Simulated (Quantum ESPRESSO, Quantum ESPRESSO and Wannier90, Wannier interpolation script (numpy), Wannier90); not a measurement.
## MnPt: anomalous Hall and Nernst conductivities from Wannier functions

How large a transverse current does the Berry curvature of MnPt drive, and how does it follow the filling?

Main program and level: Quantum ESPRESSO and Wannier90; PBE, plane waves, spinors with spin–orbit coupling; Wannier interpolation.

**1. Starting point**

It takes space group P4/mmm (No. 123, tetragonal). Conventional cell: a = 2.830 Å, b = 2.830 Å, c = 3.660 Å, α = 90.00°, β = 90.00°, γ = 90.00°. Nearest to Mn lie 8 Pt at 2.71 Å and 4 Mn at 2.83 Å. Nearest to Pt lie 8 Mn at 2.71 Å and 4 Pt at 2.83 Å. Farther neighbours are not listed.

The cell is taken from the Crystallography Open Database. 

**2. Self-consistent run**

Anomalous and spin Hall currents need spin–orbit coupling here, so the states are spinors from the start. The run fixes the density and the energy scale for the windows of the Wannier step. With the coupling on, the direction of the moments lowers the symmetry and decides which components may be finite.

Starting order: parallel moments, majority spin along (0.00, 0.00, 1.00).

scf.in reads:

```
&control
  calculation = 'scf', prefix = 'w', outdir = './tmp', pseudo_dir = './pseudo'
/
&system
  ibrav = 0, nat = 2, ntyp = 2
  ecutwfc = 82
  occupations = 'smearing', smearing = 'fd', degauss = 0.003675
  nbnd = 55
  noncolin = .true., lspinorb = .true.
  starting_magnetization(1) = 0.350, angle1(1) = 0.0000, angle2(1) = 0.0000
/
&electrons
  conv_thr = 1e-09, mixing_beta = 0.4, mixing_mode = 'plain', electron_maxstep = 100
/
CELL_PARAMETERS angstrom
 2.83000000 0.00000000 0.00000000
 0.00000000 2.83000000 0.00000000
 0.00000000 0.00000000 3.66000000
ATOMIC_SPECIES
 Mn 1.0 Mn.upf
 Pt 1.0 Pt.upf
ATOMIC_POSITIONS crystal
 Mn 0.00000000 0.00000000 0.00000000
 Pt 0.50000000 0.50000000 0.50000000
K_POINTS automatic
 7 7 6 0 0 0
```

On the command line:

```sh
> OMP_NUM_THREADS=1 mpirun -n 4 pw.x -nk 4 -in scf.in > scf.out
```

Output:

```text
[excerpt: banner, timings and solver notes left out]
Program PWSCF v.7.5 starts
     bravais-lattice index     =            0
     lattice parameter (alat)  =       5.3479  a.u.
     unit-cell volume          =     197.8111 (a.u.)^3
     number of atoms/cell      =            2
     number of atomic types    =            2
     number of electrons       =        33.00
     number of Kohn-Sham states=           55
     kinetic-energy cutoff     =      82.0000  Ry
     charge density cutoff     =     328.0000  Ry
     scf convergence threshold =      1.0E-09
     mixing beta               =       0.4000
     number of iterations used =            8  plain     mixing
     Exchange-correlation= PBE
                           (   1   4   3   4   0   0   0)
     Noncollinear calculation with spin-orbit
     celldm(1)=   5.347925  celldm(2)=   0.000000  celldm(3)=   0.000000
     celldm(4)=   0.000000  celldm(5)=   0.000000  celldm(6)=   0.000000
     crystal axes: (cart. coord. in units of alat)
               a(1) = (   1.000000   0.000000   0.000000 )
               a(2) = (   0.000000   1.000000   0.000000 )
               a(3) = (   0.000000   0.000000   1.293286 )
     reciprocal axes: (cart. coord. in units 2 pi/alat)
               b(1) = (  1.000000  0.000000  0.000000 )
               b(2) = (  0.000000  1.000000  0.000000 )
               b(3) = (  0.000000  0.000000  0.773224 )
     PseudoPot. # 1 for Mn read from file:
     ./pseudo/Mn.upf
     Pseudo is Norm-conserving + core correction, Zval = 15.0
     Generated using ONCVPSP code by D. R. Hamann
     PseudoPot. # 2 for Pt read from file:
     ./pseudo/Pt.upf
     Pseudo is Norm-conserving + core correction, Zval = 18.0
     Generated using ONCVPSP code by D. R. Hamann
     atomic species   valence    mass     pseudopotential
     Mn               15.00     1.00000     Mn( 1.00)
     Pt               18.00     1.00000     Pt( 1.00)
     16 Sym. Ops., with inversion, found
   Cartesian axes
     site n.     atom                  positions (alat units)
         1        Mn     tau(   1) = (   0.0000000   0.0000000   0.0000000  )
         2        Pt     tau(   2) = (   0.5000000   0.5000000   0.6466431  )
     number of k points=    40  Fermi-Dirac smearing, width (Ry)=  0.0037
                       cart. coord. in units 2pi/alat
        k(    1) = (   0.0000000   0.0000000   0.0000000), wk =   0.0034014
        k(    2) = (   0.0000000   0.0000000   0.1288707), wk =   0.0068027
[... cut ...]
    17.5378  17.8692  18.3154  18.5754  18.7536  18.8616  19.3131  19.6116
    20.7780  20.9085  21.2235  22.2485  22.6020  22.8515  23.1753  24.2636
    26.7638  27.7749  28.8201  29.3734  29.7059  30.4911  31.1767  31.4003
    31.9797  32.2451  33.0583  33.4893  39.5371  40.1437  40.5073
          k = 0.4286 0.4286 0.2577 (  2484 PWs)   bands (ev):
   -78.8002 -78.5582 -61.3275 -57.4738 -44.0430 -43.9515 -30.7854 -30.2816
   -29.8722 -29.2693 -29.0852 -28.9883 -28.9797 -26.5166 -26.0524 -25.7719
    13.7835  14.0583  14.3544  14.7079  14.8208  15.2041  15.3325  16.4672
    16.5476  16.8261  17.9544  18.2654  18.4056  18.4995  18.9344  19.3761
    19.7834  20.4372  21.9793  22.6387  22.9093  24.5853  24.8931  26.0958
    26.5343  27.1781  27.4247  28.2133  28.5647  29.4497  29.7448  30.4336
    30.6835  31.4661  32.3696  33.0076  40.8212  41.3446  41.9596
          k = 0.4286 0.4286-0.3866 (  2488 PWs)   bands (ev):
   -78.8001 -78.5581 -61.3274 -57.4738 -44.0432 -43.9517 -30.7826 -30.2832
   -29.8709 -29.2721 -29.0860 -28.9924 -28.9778 -26.5191 -26.0538 -25.7727
    14.0489  14.2193  14.5282  14.8061  15.0825  15.3518  15.7286  16.0357
    16.2680  17.7154  17.8848  18.0101  18.2550  18.2627  18.4359  18.7330
    19.3565  20.3223  21.8104  22.6468  24.0170  25.0920  25.5163  26.4819
    26.8408  27.2340  27.7997  27.8771  28.1844  28.6827  29.0157  29.0456
    30.0440  31.2158  31.9136  32.4941  42.3931  42.8393  43.2373
     the Fermi energy is    19.5407 ev
!    total energy              =    -479.48774470 Ry
     estimated scf accuracy    <          7.7E-10 Ry
     smearing contrib. (-TS)   =      -0.00083004 Ry
     internal energy E=F+TS    =    -479.48691466 Ry
     The total energy is F=E-TS. E is the sum of the following terms:
     one-electron contribution =    -146.33180086 Ry
     hartree contribution      =      92.79820010 Ry
     xc contribution           =     -84.43850106 Ry
     ewald contribution        =    -341.51481285 Ry
     total magnetization       =    -0.00    -0.00     4.28 Bohr mag/cell
     absolute magnetization    =     4.36 Bohr mag/cell
     convergence has been achieved in  12 iterations
     XML data file, charge density, pseudopotentials, collected wavefunctions
     Called by init_run:
     Called by electrons:
     Called by c_bands:
     Called by *egterg:
     Called by h_psi:
                                        0.00s GPU  (     509 calls)
     General routines
     Parallel routines
=------------------------------------------------------------------------------=
   JOB DONE.
=------------------------------------------------------------------------------=
=------------------------------------------------------------------------------=
   JOB DONE.
=------------------------------------------------------------------------------=
```

Elapsed: 37 s, on 4 MPI ranks of Intel Xeon Platinum 8488C (Sapphire Rapids), shared host; 2.5 min of CPU time.

Read from the output:

| Item | Value |
| --- | --- |
| Fermi energy | 19.54 eV |
| magnetization | 0, 0, 4.28 μB |
| absolute magnetization | 4.36 μB |

Spin moment in the sphere by atom:

```csv
atom,x (μB),y (μB),z (μB),size
Mn1,0.00,0.00,3.81,3.81
Pt2,0.00,0.00,0.37,0.37
```

The run ends ferromagnetic, in the typed pattern.

**3. States along a path**

A path that lies mostly off the mesh serves as the test of the interpolation.

bands.in reads:

```
&control
  calculation = 'bands', prefix = 'w', outdir = './tmp', pseudo_dir = './pseudo', verbosity = 'low'
/
&system
  ibrav = 0, nat = 2, ntyp = 2
  ecutwfc = 82
  occupations = 'smearing', smearing = 'fd', degauss = 0.003675
  nbnd = 55
  noncolin = .true., lspinorb = .true.
  starting_magnetization(1) = 0.350, angle1(1) = 0.0000, angle2(1) = 0.0000
/
&electrons
  conv_thr = 1e-09, mixing_beta = 0.4, mixing_mode = 'plain', electron_maxstep = 100, diago_full_acc = .true.
/
CELL_PARAMETERS angstrom
 2.83000000 0.00000000 0.00000000
 0.00000000 2.83000000 0.00000000
 0.00000000 0.00000000 3.66000000
ATOMIC_SPECIES
 Mn 1.0 Mn.upf
 Pt 1.0 Pt.upf
ATOMIC_POSITIONS crystal
 Mn 0.00000000 0.00000000 0.00000000
 Pt 0.50000000 0.50000000 0.50000000
K_POINTS crystal_b
6
 0.00000000 0.00000000 0.00000000 10
 0.00000000 0.50000000 0.00000000 10
 0.50000000 0.50000000 0.00000000 10
 0.00000000 0.00000000 0.00000000 10
 0.00000000 0.00000000 0.50000000 10
 0.00000000 0.50000000 0.50000000 10
```

On the command line:

```sh
> OMP_NUM_THREADS=1 mpirun -n 4 pw.x -nk 4 -in bands.in > bands.out
```

Output:

```text
[excerpt: banner, timings and solver notes left out]
[banner, memory and clock lines left out]
     bravais-lattice index     =            0
     lattice parameter (alat)  =       5.3479  a.u.
     unit-cell volume          =     197.8111 (a.u.)^3
     number of atoms/cell      =            2
     number of atomic types    =            2
     number of electrons       =        33.00
     number of Kohn-Sham states=           55
     kinetic-energy cutoff     =      82.0000  Ry
     charge density cutoff     =     328.0000  Ry
     Exchange-correlation= PBE
[...]
-78.8077 -78.5657 -61.3355 -57.4827 -44.0194 -43.9288 -30.7551 -30.3103
   -29.8376 -29.1764 -29.0802 -28.9504 -28.8426 -26.4744 -26.0527 -25.7150
    13.1859  13.2532  13.7947  13.8749  15.7475  15.8926  16.3308  16.6436
    16.9154  17.2857  17.3550  18.4762  18.5455  18.6949  18.8927  19.3638
    19.3905  19.4375  19.5075  20.5634  20.5692  22.1588  22.3144  22.5129
    23.8829  25.5303  26.3105  27.7895  34.7992  34.8587  34.9586  35.0558
    36.9121  38.0207  38.9081  39.0868  39.7360  40.1475  41.7858
     XML data file, pseudopotentials, collected wavefunctions
                                        0.00s GPU  (     479 calls)
                                        0.00s GPU  (     479 calls)
```

Wall time 26 s (4 MPI ranks); 1.7 min of CPU time.

**4. Non-self-consistent run**

This interface needs every point of a uniform mesh, without symmetry, and many empty states for the outer window.

nscf.in reads:

```
&control
  calculation = 'nscf', prefix = 'w', outdir = './tmp', pseudo_dir = './pseudo', verbosity = 'low'
/
&system
  ibrav = 0, nat = 2, ntyp = 2
  ecutwfc = 82
  occupations = 'smearing', smearing = 'fd', degauss = 0.003675
  nbnd = 90
  noncolin = .true., lspinorb = .true.
  starting_magnetization(1) = 0.350, angle1(1) = 0.0000, angle2(1) = 0.0000
  nosym = .true., noinv = .true.
/
&electrons
  conv_thr = 1e-09, mixing_beta = 0.4, mixing_mode = 'plain', electron_maxstep = 100, diago_full_acc = .true.
/
CELL_PARAMETERS angstrom
 2.83000000 0.00000000 0.00000000
 0.00000000 2.83000000 0.00000000
 0.00000000 0.00000000 3.66000000
ATOMIC_SPECIES
 Mn 1.0 Mn.upf
 Pt 1.0 Pt.upf
ATOMIC_POSITIONS crystal
 Mn 0.00000000 0.00000000 0.00000000
 Pt 0.50000000 0.50000000 0.50000000
K_POINTS crystal
100
 0.0000000000 0.0000000000 0.0000000000 0.01000000
 0.0000000000 0.0000000000 0.2500000000 0.01000000
 0.0000000000 0.0000000000 0.5000000000 0.01000000
 ... (the rest of the uniform mesh)
```

On the command line:

```sh
> OMP_NUM_THREADS=1 mpirun -n 4 pw.x -nk 4 -in nscf.in > nscf.out
```

Output:

```text
[excerpt: banner, timings and solver notes left out]
[banner, memory and clock lines left out]
     bravais-lattice index     =            0
     lattice parameter (alat)  =       5.3479  a.u.
     unit-cell volume          =     197.8111 (a.u.)^3
     number of atoms/cell      =            2
     number of atomic types    =            2
     number of electrons       =        33.00
     number of Kohn-Sham states=           90
     kinetic-energy cutoff     =      82.0000  Ry
     charge density cutoff     =     328.0000  Ry
[...]
new r_m :   0.3953 (alat units)  2.1138 (a.u.) for type    2
     The potential is recalculated from file :
     ./tmp/w.save/charge-density
     Starting wfcs are   40 randomized atomic wfcs +   50 random wfcs
     Band Structure Calculation
     End of band structure calculation
     Number of k-points >= 100: set verbosity='high' to print the bands.
     the Fermi energy is    19.5390 ev
     (compare with:    19.5407 eV, computed in scf)
     XML data file, pseudopotentials, collected wavefunctions
                                        0.00s GPU  (     885 calls)
                                        0.00s GPU  (     885 calls)
```

Elapsed: 1.7 min, on 4 MPI ranks; 6.8 min of CPU time.

**5. The interface to Wannier90**

Overlaps between neighbouring points give spreads and the position operator; the spin matrices serve the spin current.

pw2wan.in reads:

```
&inputpp
  outdir = './tmp', prefix = 'w', seedname = 'w'
  write_mmn = .true., write_amn = .true., write_spn = .true., spn_formatted = .true.
/
```

On the command line:

```sh
> OMP_NUM_THREADS=1 mpirun -n 4 pw2wannier90.x -in pw2wan.in > pw2wannier90.out
```

Output:

```text
[excerpt: banner, timings and solver notes left out]
[banner, memory and clock lines left out]
     Reading nscf_save data
     ./tmp/w.save/
     IMPORTANT: XC functional enforced from input :
     Exchange-correlation= PBE
                           (   1   4   3   4   0   0   0)
     Any further DFT definition will be discarded
     Please, verify this is what you really want
     Reading collected, re-writing distributed wavefunctions
      Spin CASE ( non-collinear )
  Wannier mode is: standalone
  -----------------
  *** Reading nnkp
  -----------------
[...]
0.000000    0.000000    0.000000  1  1  1    1.000000
[... cut ...]
  *** Compute  A projections
  Number of local k points =      100
  AMN calculated
  ---------------
  *** Compute  M
  ---------------
  Number of local k points =      100
  MMN calculated
  ------------------
  *** Compute  Spin
  ------------------
  Number of local k points =      100
  SPIN calculated
  *** Orbital terms are not computed
  *** SHC terms are not computed
  ----------------
  *** Write bands
  ----------------
  *** Plot info is not printed
  *** Parity info is not printed
  ------------
  *** Stop pp
  ------------
     Internal routines:
     Internal routines:
```

Elapsed: 23 s, on 4 MPI ranks; 93 s of CPU time.

**6. Subspace and localisation**

Wannier90 first disentangles the subspace, then fixes the gauge.

w.win reads:

```
num_wann = 36
num_bands = 74
exclude_bands = 1-16
dis_win_max = 63.43
dis_froz_max = 22.54
dis_num_iter = 200
dis_conv_tol = 1e-7
dis_mix_ratio = 0.8
num_iter = 200
conv_tol = 1e-6
conv_window = 4
num_print_cycles = 50
guiding_centres = true
spinors = true
spn_formatted = true
write_u_matrices = true
begin projections
f=0.000000,0.000000,0.000000:s;p;d
f=0.500000,0.500000,0.500000:s;p;d
end projections
begin unit_cell_cart
ang
 2.83000000 0.00000000 0.00000000
 0.00000000 2.83000000 0.00000000
 0.00000000 0.00000000 3.66000000
end unit_cell_cart
begin atoms_frac
Mn 0.00000000 0.00000000 0.00000000
Pt 0.50000000 0.50000000 0.50000000
end atoms_frac
mp_grid = 5 5 4
begin kpoints
 0.0000000000 0.0000000000 0.0000000000
 0.0000000000 0.0000000000 0.2500000000
 0.0000000000 0.0000000000 0.5000000000
 ... (the rest of the uniform mesh)
end kpoints
```

On the command line:

```sh
> OMP_NUM_THREADS=1 mpirun -n 4 wannier90.x w > wannier90.out
```

Output:

```text
[excerpt: banners, tables of k-points and intermediate centres left out]
                                    SYSTEM
                                    ------
                              Lattice Vectors (Ang)
                    a_1     2.830000   0.000000   0.000000
                    a_2     0.000000   2.830000   0.000000
                    a_3     0.000000   0.000000   3.660000
                   Unit Cell Volume:      29.31257  (Ang^3)
                        Reciprocal-Space Vectors (Ang^-1)
                    b_1     2.220207   0.000000   0.000000
                    b_2     0.000000   2.220207   0.000000
                    b_3     0.000000   0.000000   1.716717
 *----------------------------------------------------------------------------*
 |   Site       Fractional Coordinate          Cartesian Coordinate (Ang)     |
 +----------------------------------------------------------------------------+
 | mn   1   0.00000   0.00000   0.00000   |    0.00000   0.00000   0.00000    |
 | pt   1   0.50000   0.50000   0.50000   |    1.41500   1.41500   1.83000    |
 *----------------------------------------------------------------------------*
                                ------------
                                K-POINT GRID
                                ------------
             Grid size =  5 x  5 x  4      Total points =  100
 *---------------------------------- MAIN ------------------------------------*
 |  Number of Wannier Functions               :                36             |
 |  Number of Objective Wannier Functions     :                36             |
 |  Number of input Bloch states              :                74             |
[... cut ...]
  WF centre and spread    4  (  0.002103, -0.003491, -0.652953 )     0.94610433
  WF centre and spread    5  (  0.613769, -0.022302, -0.000101 )     0.86548192
  WF centre and spread    6  ( -0.654049,  0.000205, -0.001640 )     0.92078821
  WF centre and spread    7  ( -0.023408, -0.611490,  0.005655 )     0.86412605
  WF centre and spread    8  (  0.002082, -0.652767,  0.003492 )     0.91963871
  WF centre and spread    9  (  0.000778,  0.004420,  0.599609 )     0.91166836
  WF centre and spread   10  ( -0.001488,  0.002883,  0.652696 )     0.94543149
  WF centre and spread   11  (  0.000372, -0.000013, -0.000668 )     0.49213833
  WF centre and spread   12  ( -0.000510, -0.000015, -0.000195 )     0.56629059
  WF centre and spread   13  (  0.000011,  0.000555, -0.000971 )     0.49210702
  WF centre and spread   14  ( -0.000040,  0.000307, -0.000529 )     0.56619906
  WF centre and spread   15  ( -0.611377,  0.019609,  0.001186 )     0.86373786
  WF centre and spread   16  (  0.652032, -0.000330,  0.001967 )     0.91964022
  WF centre and spread   17  (  0.002943,  0.001214, -0.000001 )     0.49540417
  WF centre and spread   18  ( -0.003041,  0.000031,  0.000012 )     0.57508215
  WF centre and spread   19  (  1.472285,  2.086430,  1.825761 )     1.03003447
  WF centre and spread   20  (  1.146589,  0.774456,  1.767824 )     1.03906060
  WF centre and spread   21  (  1.415243,  1.406739,  1.066941 )     0.99006488
  WF centre and spread   22  (  1.439379,  1.464186,  1.078212 )     0.99919020
  WF centre and spread   23  (  2.069319,  1.211196,  1.825973 )     1.03145156
  WF centre and spread   24  (  0.795142,  1.666239,  1.857986 )     1.02949736
  WF centre and spread   25  (  1.418400,  1.425978,  2.592077 )     0.99086315
  WF centre and spread   26  (  1.577208,  2.046454,  1.857762 )     1.02765686
  WF centre and spread   27  (  1.230106,  0.784120,  1.850552 )     1.02422711
  WF centre and spread   28  (  1.420029,  1.386749,  2.589388 )     0.99750853
  WF centre and spread   29  (  1.413554,  1.414957,  1.838265 )     0.82289083
  WF centre and spread   30  (  1.393667,  1.413131,  1.803804 )     0.81631036
  WF centre and spread   31  (  1.414783,  1.414143,  1.817883 )     0.82287507
  WF centre and spread   32  (  1.416256,  1.395396,  1.859946 )     0.81667839
  WF centre and spread   33  (  0.773232,  1.509994,  1.822583 )     1.02643856
  WF centre and spread   34  (  2.086070,  1.288475,  1.827608 )     1.03118913
  WF centre and spread   35  (  1.527486,  1.483667,  1.829950 )     0.86259545
  WF centre and spread   36  (  1.463398,  1.301446,  1.827599 )     0.85424621
  Sum of centres and spreads ( 25.472141, 25.473764, 32.940157 )    31.25410539
         Spreads (Ang^2)       Omega I      =    25.000324103
        ================       Omega D      =     0.004690269
                               Omega OD     =     6.249091019
    Final Spread (Ang^2)       Omega Total  =    31.254105391
 Writing checkpoint file w.chk... done
 *---------------------------------------------------------------------------*
 |                               PLOTTING                                    |
 *---------------------------------------------------------------------------*
 *===========================================================================*
 *===========================================================================*
 All done: wannier90 exiting
```

Numbers from this step:

* gauge-invariant spread: 25.00 Å²
* diagonal spread: 0.004690 Å²
* off-diagonal spread: 6.249 Å²
* total spread: 31.25 Å²

(Part 1 of 3 ends here.)

[Logs and program files are shortened in this print: banners, set-up blocks, solver, clock and traceback lines can be left out without a mark of their own.]

[Logs are printed without paths, hosts, clocks, repeated set-up lines and the standing remarks that a program may print on its own settings, such as how far it seeks lower states.]

[Hosts, paths, dates, database ids (printed as entryN), source tags and the programs' standing remarks are cut or masked in the printed files.]

[Where a cell is said to come from a database of computed structures, the database is the Materials Project.]

[Lattice constants of own cells that a recipe calls measured were typed without a cited source.]
